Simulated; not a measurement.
# YbAg (Pm-3m): heat capacity C_V against temperature, fitted and tested on a withheld row

System: YbAg (Pm-3m), 1 Yb and 1 Ag in the cell. Cell as run: a = 3.569, b = 3.569, c = 3.569 Å, angles 90.0, 90.0, 90.0°, 2 atoms. From the study “YbAg (Pm-3m): from the cell to its phonons”.

Method: DFT PBEsol, scalar-relativistic, plane waves, PAW. Settings shared by all rows: cutoff 420 eV, 12×12×12 k-mesh, 4×4×4 q-mesh, Methfessel-Paxton occupations, smearing width 0.2 eV. The phonon runs are without spin polarisation, although the cell has an odd electron count. The 4f shell is treated without a U, so valence and screening may be off. Spin-orbit coupling is left out, which can matter for the heavy elements here. These are harmonic frequencies at zero temperature: anharmonic shifts, linewidths and thermal expansion are left out.

Harmonic thermodynamic functions per atom, from the density of states. Interpolated from a 4×4×4 q mesh.

The table, with one value held back:

```csv
temperature (K),heat capacity C_V (J/mol-atom/K)
0,0.00
50,16.57
100,22.30
200,24.24
300,?
400,24.76
500,24.83
600,24.86
700,24.88
800,24.90
900,24.91
1000,24.91
```

Q: Choose a law, fit it, and give the withheld heat capacity C_V (temperature = 300 K).

**Law.** At high temperature the harmonic heat capacity approaches 3R as C_V = 3R (1 − Θ²/20T² + b/T⁴), a parabola in 1/T², with Θ the second-moment Debye temperature. Only rows above 0.85 × 3R are used. In symbols, C_V = c0 + c1 w + c2 w², w = 10⁴/T², with heat capacity C_V in J/mol-atom/K.

**Fit.** Least squares on 9 rows gives c0 = 24.9413, c1 = -2.8632 and c2 = 0.22193.

```csv
temperature (K),w,computed,fit,computed − fit
100,1,22.30,22.300,0.000
200,0.25,24.24,24.239,0.001
400,0.0625,24.76,24.763,-0.003
500,0.04,24.83,24.827,0.003
600,0.027778,24.86,24.862,-0.002
700,0.020408,24.88,24.883,-0.003
800,0.015625,24.90,24.897,0.003
900,0.012346,24.91,24.906,0.004
1000,0.01,24.91,24.913,-0.003
```

The intercept, 24.94, stands against 3R = 24.94 J/(mol K). From the linear term, Θ = √(−20 × 10⁴ c1 / c0) = 152 K.

**Prediction.** At temperature = 300 K, w = 0.11111, so the law predicts 24.626 J/mol-atom/K. The computed value is 24.62 J/mol-atom/K, within one unit of its last digit of the prediction. The row lies between fitted rows, so this is an interpolation. The miss is of the size of the rounding of the printed values.

The run (DFPT phonons, PBEsol, YbAg, 2 atoms, k-mesh 12×12×12, cutoff 420 eV, q-mesh 4×4×4) took 4.5 min on 4 threads of Intel Xeon 6975P-C (Granite Rapids), shared host.

[Logs are printed without paths, hosts, clocks, repeated set-up lines and the standing remarks that a program may print on its own settings, such as how far it seeks lower states.]

[Hosts, paths, dates, database ids (printed as entryN), source tags and the programs' standing remarks are cut or masked in the printed files.]
